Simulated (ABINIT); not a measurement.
## Diamond (Fd-3m, 2 atoms a cell): G0W0 in ABINIT against the bands in the screening

How does the gap of Diamond (Fd-3m, 2 atoms a cell) converge in the bands in the screening?

Main program and level: ABINIT 10.8.3; LDA and many-body steps on it, plane waves.

## 1. Set-up

The structure is cubic, space group Fd-3m (No. 227). Conventional cell: a = 3.567 Å, b = 3.567 Å, c = 3.567 Å, α = 90.00°, β = 90.00°, γ = 90.00°. C has 4 C at 1.54 Å nearest.

The cell and positions come from the Crystallography Open Database and are kept as given unless a step says otherwise.

## 2. Screening, 6×6×6 mesh, 12 bands, screening to 130.6 eV

This step: ABINIT 10.8.3; RPA screening on LDA, plane waves, norm-conserving pseudopotentials.

The RPA dielectric matrix is built and inverted for each q.

run.abi

```
acell 3*1.0 Angstrom
rprim 
  -0.000000000000 1.783370000000 1.783370000000
  1.783370000000 -0.000000000000 1.783370000000
  1.783370000000 1.783370000000 0.000000000000
ntypat 1
znucl 6
natom 2
typat 1 1
xred 
  -0.000000000000 0.000000000000 0.000000000000
  0.250000000000 0.250000000000 0.250000000000
pp_dirpath "pseudos"
pseudos "C.upf"
ecut 37
ngkpt 6 6 6
nshiftk 1
shiftk 0 0 0
kptopt 1
chksymbreak 0
istwfk *1
occopt 1
irdwfk 1
optdriver 3
nband 12
ecuteps 4.8
inclvkb 2
awtr 1
symchi 1
indata_prefix "in"
outdata_prefix "out"
tmpdata_prefix "tmp"
```

Launch:

```console
$ OMP_NUM_THREADS=1 mpirun -n 4 abinit run.abi > log
```

What it wrote:

```text
.Version 10.8.3 of ABINIT. v10.8.2 released Aug 2026.

 Symmetries : space group Fd -3 m (#227); Bravais cF (face-center cubic)
[... echo of the input left out ...]
== DATASET  1 ==================================================================
-   mpi_nproc: 4, omp_nthreads: 1 (-1 if OMP is not activated)

--- !DatasetInfo
iteration_state: {dtset: 1, }
dimensions: {natom: 2, nkpt: 16, mband: 12, nsppol: 1, nspinor: 1, nspden: 1, mpw: 869, }
cutoff_energies: {ecut:  37.0, pawecutdg:  -1.0, }
electrons: {nelect:   8.00000000E+00, charge:   0.00000000E+00, occopt:   1.00000000E+00, tsmear:   1.00000000E-02, }

 SCREENING: Calculation of the susceptibility and dielectric matrices

 Based on a program developped by R.W. Godby, V. Olevano, G. Onida, and L. Reining.
 Incorporated in ABINIT by V. Olevano, G.-M. Rignanese, and M. Torrent.
.Using double precision arithmetic ; gwpc =  8

[... cell and pseudopotentials left out ...]
--------------------------------------------------------------------------------

 ==== K-mesh for the wavefunctions ====
 Number of points in the irreducible wedge :    16
[... list of points left out ...]
 Together with 48 symmetry operations and time-reversal symmetry
 yields   216 points in the full Brillouin Zone.

 ==== Q-mesh for the screening function ====
 Number of points in the irreducible wedge :    16
[... list of points left out ...]
 Together with 48 symmetry operations and time-reversal symmetry
 yields   216 points in the full Brillouin Zone.

 setmesh: FFT mesh size selected  =    20x   20x   20
          total number of points  =         8000

 vcoul_init : cutoff-mode = AUXILIARY_FUNCTION
 q-points for optical limit:   1
     1)      0.000010    0.000020    0.000030

- screening: taking advantage of time-reversal symmetry
- Maximum band index for partially occupied states nbvw = 4
- Remaining bands to be divided among processors   nbcw = 8
- Number of bands treated by each node ~2

 Number of electrons calculated from density =    8.0000; Expected =    8.0000
 average of density, n =  0.104505
 r_s =    1.3170
 omega_plasma =   31.1835 [eV]

 calculating chi0 at frequencies [eV] :
  1    0.000000E+00    0.000000E+00
  2    0.000000E+00    3.118352E+01

--------------------------------------------------------------------------------
  q-point number  1        q = ( 0.000000, 0.000000, 0.000000) [r.l.u.]
--------------------------------------------------------------------------------
[... chi0 elements left out ...]
 For q-point:  0.000010 0.000020 0.000030
  dielectric constant =   5.8209
  dielectric constant without local fields =   6.1880

  Average fulfillment of the sum rule on Im[epsilon] for q-point    1 :     19.90  [%]
[... wings left out ...]
  q-point number  2        q = ( 0.166667, 0.000000, 0.000000) [r.l.u.]
--------------------------------------------------------------------------------
[... chi0 elements left out ...]
  Average fulfillment of the sum rule on Im[epsilon] for q-point    2 :     75.95  [%]

 [... 14 further q-points ...]
```

The job ended after 3.7 s (4 MPI ranks of Arm Neoverse N1, shared host; peak memory 0.31 GiB; 15 s of CPU time).

Numbers from this step:

```yaml
eps_infinity_with_local_fields_on_this_mesh_along_the_program_s_q_direction: 5.821
the_same_without_local_fields: 6.188
plasma_frequency: 31.18 eV
plane_waves_in_the_screening_matrix: 51
```

Local fields lower ε∞ by 6 %. On a Γ-centred mesh this coarse the value itself is usually too large, while a short band sum pulls it down.

## 3. 12 bands

The self-energy is evaluated for the states that the input lists, and the levels follow from it, in one-shot runs by the linearised quasiparticle equation.

This step: G0W0 on LDA, plane waves, norm-conserving pseudopotentials.

run.abi, as its differences from that of step 2:

```diff
@@ -23,8 +23,17 @@
 irdwfk 1
-optdriver 3
-nband 12
+optdriver 4
+nband 22
+gwcalctyp 0
+ecutsigx 37
+symsigma 1
+nkptgw 2
+kptgw 
+  0.0000000000 0.0000000000 0.0000000000
+  0.3333333333 0.3333333333 0.0000000000
+bdgw 
+  2 7
+  3 6
 ecuteps 4.8
-inclvkb 2
-awtr 1
-symchi 1
+irdscr 1
+ppmodel 1
 indata_prefix "in"
```

What it wrote:

```text
.Version 10.8.3 of ABINIT. v10.8.2 released Aug 2026.

 Symmetries : space group Fd -3 m (#227); Bravais cF (face-center cubic)
[... echo of the input left out ...]
== DATASET  1 ==================================================================
-   mpi_nproc: 4, omp_nthreads: 1 (-1 if OMP is not activated)

--- !DatasetInfo
iteration_state: {dtset: 1, }
dimensions: {natom: 2, nkpt: 16, mband: 22, nsppol: 1, nspinor: 1, nspden: 1, mpw: 869, }
cutoff_energies: {ecut:  37.0, pawecutdg:  -1.0, }
electrons: {nelect:   8.00000000E+00, charge:   0.00000000E+00, occopt:   1.00000000E+00, tsmear:   1.00000000E-02, }

 SIGMA: Calculation of the GW corrections

 Based on a program developped by R.W. Godby, V. Olevano, G. Onida, and L. Reining.
 Incorporated in ABINIT by V. Olevano, G.-M. Rignanese, and M. Torrent.
.Using double precision arithmetic ; gwpc =  8

[... cell and pseudopotentials left out ...]
--------------------------------------------------------------------------------

 ==== K-mesh for the wavefunctions ====
 Number of points in the irreducible wedge :    16
[... list of points left out ...]
 Together with 48 symmetry operations and time-reversal symmetry
 yields   216 points in the full Brillouin Zone.

 ==== Q-mesh for screening function ====
 Number of points in the irreducible wedge :    16
[... list of points left out ...]
 Together with 48 symmetry operations and time-reversal symmetry
 yields   216 points in the full Brillouin Zone.

 vcoul_init : cutoff-mode = AUXILIARY_FUNCTION
 q-points for optical limit:   1
     1)      0.000010    0.000020    0.000030
 setmesh: FFT mesh size selected  =    32x   32x   32
          total number of points  =        32768

 Number of electrons calculated from density =    8.0000; Expected =    8.0000
 average of density, n =  0.104505
 r_s =    1.3170
 omega_plasma =   31.1835 [eV]

 === KS Band Gaps ===
  >>>> For spin  1
   Minimum direct gap =   5.5609 [eV], located at k-point      :   0.0000  0.0000  0.0000
   Fundamental gap    =   4.1619 [eV], Top of valence bands at :   0.0000  0.0000  0.0000
                                       Bottom of conduction at :   0.3333  0.3333  0.0000
 SIGMA fundamental parameters:
 PLASMON POLE MODEL  1
 number of plane-waves for SigmaX                  869
 number of plane-waves for SigmaC and W             51
 number of plane-waves for wavefunctions           869
 number of bands                                    22
 number of independent spin polarizations            1
 number of spinorial components                      1
 number of k-points in IBZ                          16
 number of q-points in IBZ                          16
 number of symmetry operations                      48
 number of k-points in BZ                          216
 number of q-points in BZ                          216
 number of frequencies for dSigma/dE                 9
 frequency step for dSigma/dE [eV]                0.25
 number of omega for Sigma on real axis              0
 max omega for Sigma on real axis  [eV]           0.00
 zcut for avoiding poles [eV]                     0.10

 EPSILON^-1 parameters (SCR file):
 dimension of the eps^-1 matrix on file             51
 dimension of the eps^-1 matrix used                51
 number of plane-waves for wavefunctions           869
 number of bands                                    12
 number of q-points in IBZ                          16
 number of frequencies                               2
 number of real frequencies                          1
 number of imag frequencies                          1

 matrix elements of self-energy operator (all in [eV])

 Perturbative Calculation

--- !SelfEnergy_ee
iteration_state: {dtset: 1, }
kpoint     : [   0.000,    0.000,    0.000, ]
spin       : 1
KS_gap     :    5.561
QP_gap     :    7.395
Delta_QP_KS:    1.834
data: !SigmaeeData |
     Band     E0 <VxcDFT>   SigX SigC(E0)      Z dSigC/dE  Sig(E)    E-E0       E
        2  10.035 -16.825 -19.311   2.340   0.833  -0.201 -16.947  -0.122   9.913
        3  10.035 -16.825 -19.311   2.340   0.833  -0.201 -16.947  -0.122   9.913
        4  10.035 -16.825 -19.311   2.340   0.833  -0.201 -16.947  -0.122   9.913
        5  15.596 -15.621  -9.487  -4.081   0.834  -0.199 -13.908   1.712  17.309
        6  15.596 -15.621  -9.487  -4.081   0.834  -0.199 -13.908   1.712  17.309
        7  15.596 -15.621  -9.487  -4.081   0.834  -0.199 -13.908   1.712  17.309

--- !SelfEnergy_ee
iteration_state: {dtset: 1, }
kpoint     : [   0.333,    0.333,    0.000, ]
spin       : 1
KS_gap     :    9.488
QP_gap     :   11.320
Delta_QP_KS:    1.831
data: !SigmaeeData |
     Band     E0 <VxcDFT>   SigX SigC(E0)      Z dSigC/dE  Sig(E)    E-E0       E
        3   4.709 -15.944 -20.324   3.764   0.817  -0.224 -16.447  -0.503   4.206
        4   4.709 -15.944 -20.324   3.764   0.817  -0.224 -16.447  -0.503   4.206
        5  14.197 -14.412  -8.811  -4.026   0.843  -0.186 -13.084   1.328  15.526
        6  17.756 -13.422  -7.015  -4.712   0.843  -0.186 -11.993   1.430  19.186

== END DATASET(S) ==============================================================
================================================================================

 -outvars: echo values of variables after computation  --------
           etotal      0.0000000000E+00
            nband          22
             nkpt          16
          spgroup         227
 [... the other variables as echoed above ...]

 Calculation completed.
```

Elapsed: 2.7 s, on 4 MPI ranks; peak memory 0.12 GiB; 10 s of CPU time.

This step gave:

```yaml
g0w0_gap_on_the_points_computed: 5.613 eV
starting_gap_on_the_mesh: 4.162 eV
k_of_the_valence_top: 0, 0, 0
k_of_the_conduction_bottom: 0.3333, 0.3333, 0
z_at_the_valence_top: 0.833
z_at_the_conduction_bottom: 0.843
least_direct_g0w0_gap_on_the_computed_points: 7.396 eV
```

The gap on the mesh goes from 4.16 eV to 5.61 eV, a correction of +1.45 eV.

## 4. Screening, 6×6×6 mesh, 22 bands, screening to 130.6 eV

This step: RPA screening on LDA, plane waves, norm-conserving pseudopotentials.

run.abi, as its differences from that of step 3:

```diff
@@ -23,17 +23,8 @@
 irdwfk 1
-optdriver 4
+optdriver 3
 nband 22
-gwcalctyp 0
-ecutsigx 37
-symsigma 1
-nkptgw 2
-kptgw 
-  0.0000000000 0.0000000000 0.0000000000
-  0.3333333333 0.3333333333 0.0000000000
-bdgw 
-  2 7
-  3 6
 ecuteps 4.8
-irdscr 1
-ppmodel 1
+inclvkb 2
+awtr 1
+symchi 1
 indata_prefix "in"
```

What it wrote:

```text
.Version 10.8.3 of ABINIT. v10.8.2 released Aug 2026.

 Symmetries : space group Fd -3 m (#227); Bravais cF (face-center cubic)
[... echo of the input left out ...]
== DATASET  1 ==================================================================
-   mpi_nproc: 4, omp_nthreads: 1 (-1 if OMP is not activated)

--- !DatasetInfo
iteration_state: {dtset: 1, }
dimensions: {natom: 2, nkpt: 16, mband: 22, nsppol: 1, nspinor: 1, nspden: 1, mpw: 869, }
cutoff_energies: {ecut:  37.0, pawecutdg:  -1.0, }
electrons: {nelect:   8.00000000E+00, charge:   0.00000000E+00, occopt:   1.00000000E+00, tsmear:   1.00000000E-02, }

 SCREENING: Calculation of the susceptibility and dielectric matrices

 Based on a program developped by R.W. Godby, V. Olevano, G. Onida, and L. Reining.
 Incorporated in ABINIT by V. Olevano, G.-M. Rignanese, and M. Torrent.
.Using double precision arithmetic ; gwpc =  8

[... cell and pseudopotentials left out ...]
--------------------------------------------------------------------------------

 ==== K-mesh for the wavefunctions ====
 Number of points in the irreducible wedge :    16
[... list of points left out ...]
 Together with 48 symmetry operations and time-reversal symmetry
 yields   216 points in the full Brillouin Zone.

 ==== Q-mesh for the screening function ====
 Number of points in the irreducible wedge :    16
[... list of points left out ...]
 Together with 48 symmetry operations and time-reversal symmetry
 yields   216 points in the full Brillouin Zone.

 setmesh: FFT mesh size selected  =    20x   20x   20
          total number of points  =         8000

 vcoul_init : cutoff-mode = AUXILIARY_FUNCTION
 q-points for optical limit:   1
     1)      0.000010    0.000020    0.000030

- screening: taking advantage of time-reversal symmetry
- Maximum band index for partially occupied states nbvw = 4
- Remaining bands to be divided among processors   nbcw = 18
- Number of bands treated by each node ~4

 Number of electrons calculated from density =    8.0000; Expected =    8.0000
 average of density, n =  0.104505
 r_s =    1.3170
 omega_plasma =   31.1835 [eV]

 calculating chi0 at frequencies [eV] :
  1    0.000000E+00    0.000000E+00
  2    0.000000E+00    3.118352E+01

--------------------------------------------------------------------------------
  q-point number  1        q = ( 0.000000, 0.000000, 0.000000) [r.l.u.]
--------------------------------------------------------------------------------
[... chi0 elements left out ...]
 For q-point:  0.000010 0.000020 0.000030
  dielectric constant =   5.8400
  dielectric constant without local fields =   6.2193

  Average fulfillment of the sum rule on Im[epsilon] for q-point    1 :     50.40  [%]
[... wings left out ...]
  q-point number  2        q = ( 0.166667, 0.000000, 0.000000) [r.l.u.]
--------------------------------------------------------------------------------
[... chi0 elements left out ...]
  Average fulfillment of the sum rule on Im[epsilon] for q-point    2 :     87.19  [%]

 [... 14 further q-points ...]
```

Elapsed: 6.5 s, on 4 MPI ranks; peak memory 0.34 GiB; 26 s of CPU time.

This step gave:

* ε∞ with local fields, on this mesh, along the program's q direction: 5.84
* the same without local fields: 6.219
* plasma frequency: 31.18 eV
* plane waves in the screening matrix: 51

(Continued in part 2 of 2.)

[Paths, hosts, dates, memory and timing lines, banners, echoed tables and standing remarks are left out of the program output.]

[Logs are printed without paths, hosts, clocks, repeated set-up lines and the standing remarks that a program may print on its own settings, such as how far it seeks lower states.]

[Runs of the session that timed out or met a known fault of the program may be left out.]

[Hosts, paths, dates, database ids (printed as entryN), source tags and the programs' standing remarks are cut or masked in the printed files.]

[G0W0 gaps are taken among the corrected bands and points alone; a level outside them can change the order at an edge.]

[Where the unnamed code stands beside ABINIT at settings called matched, ABINIT's density can come from a denser mesh and the files from another edition; pairs whose starting gaps differed by over 0.03 eV were left out, so agreement reads better than it is.]
